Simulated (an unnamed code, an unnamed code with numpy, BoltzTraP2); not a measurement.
# CuRhO2: Seebeck coefficient, 300 K against p-type doping, fitted and tested on a withheld row

The database entry behind the starting cell differs from later determinations by our own check (c about 0.4 % long), so it need not match the best structure at ambient conditions.

System: CuRhO2, 1 Cu, 1 Rh and 2 O in the cell, space group R-3m. Cell as run: a = 5.843, b = 5.843, c = 5.843 Å, angles 30.2, 30.2, 30.2°, 4 atoms. From the study “Band extrema and thermoelectric coefficients of CuRhO2”.

Method: DFT LDA, scalar-relativistic, plane waves, PAW (unnamed code). Settings shared by all rows: cutoff 420 eV. Semilocal functionals usually give gaps that are too small, and light masses that are too light along with them. Spin–orbit coupling is left out, which can shift and split bands of the heavier elements.

Boltzmann transport in rigid bands with a constant relaxation time, without phonon drag. Mean of the diagonal.

The table, with one value held back:

| p-type doping (cm⁻³) | Seebeck coefficient, 300 K (μV/K) |
| --- | --- |
| 1.000e17 | 917.4 |
| 1.000e18 | 719.1 |
| 3.000e18 | ? |
| 1.000e19 | 520.7 |
| 3.000e19 | 426.2 |
| 1.000e20 | 322.9 |
| 3.000e20 | 229.8 |
| 1.000e21 | 133.1 |

Q: What Seebeck coefficient, 300 K should the row at p-type doping = 3.000e18 cm⁻³ hold? Fit a suitable law to the other rows.

**Law.** For a non-degenerate semiconductor the Seebeck coefficient moves by (k/e) ln 10 = 198 μV/K for each decade of carriers, a straight line in log10 n. Only rows with |S| over 200 μV/K (a picked bound, near the onset of degeneracy) and past any maximum of |S| are used. In symbols, S = c0 + c1 log10 n, with Seebeck coefficient, 300 K in μV/K.

**Fit.** Least squares on 6 rows: the means are 18.9923 for log10 n and 522.683 for the value; the sums about the means are Sxx = 8.40871 and Sxy = -1664.24. So c1 = Sxy/Sxx = -197.919 and c0 = 522.683 − c1 × 18.9923 = 4281.63.

| p-type doping (cm⁻³) | log10 n | computed | fit | computed − fit |
| --- | --- | --- | --- | --- |
| 1.000e17 | 17 | 917.4 | 917.01 | 0.39 |
| 1.000e18 | 18 | 719.1 | 719.09 | 0.01 |
| 1.000e19 | 19 | 520.7 | 521.17 | -0.47 |
| 3.000e19 | 19.477 | 426.2 | 426.76 | -0.56 |
| 1.000e20 | 20 | 322.9 | 323.25 | -0.35 |
| 3.000e20 | 20.477 | 229.8 | 228.84 | 0.96 |

The slope is -198 μV/K a decade, 100 % of the non-degenerate 198.

**Prediction.** At p-type doping = 3.000e18 cm⁻³, log10 n = 18.477, so the law predicts 624.68 μV/K. The computed value is 624.4 μV/K, 0.28 below the prediction (under 0.1 % of it). The row lies between fitted rows, so this is an interpolation. The miss is smaller than the rms residual of the fit, 0.54.

Measured cost of this study's runs, whether or not they are used above (unnamed code, LDA, CuRhO2, 4 atoms, cutoff 420 eV), all on 2 threads of AMD EPYC 9R45 (Zen 5), shared host:

| run | k-mesh | dense mesh | runs | wall time |
| --- | --- | --- | --- | --- |
| SCF | 6×6×6 | – | 1 | 0.5 s |
| cell relaxation | 9×9×9 | – | 1 | 6 s |
| cell relaxation | 12×12×12 | – | 2 | 8.5 to 11 s each |
| SCF, dense-mesh levels and bands, from a saved state | 12×12×12 | 18×18×18 | 1 | 5.7 s |
| SCF and states at listed k-points, from a saved state | 12×12×12 | – | 3 | 1.9 to 2.6 s each |

[Hosts, paths, dates, database ids (printed as entryN), source tags and the programs' standing remarks are cut or masked in the printed files.]
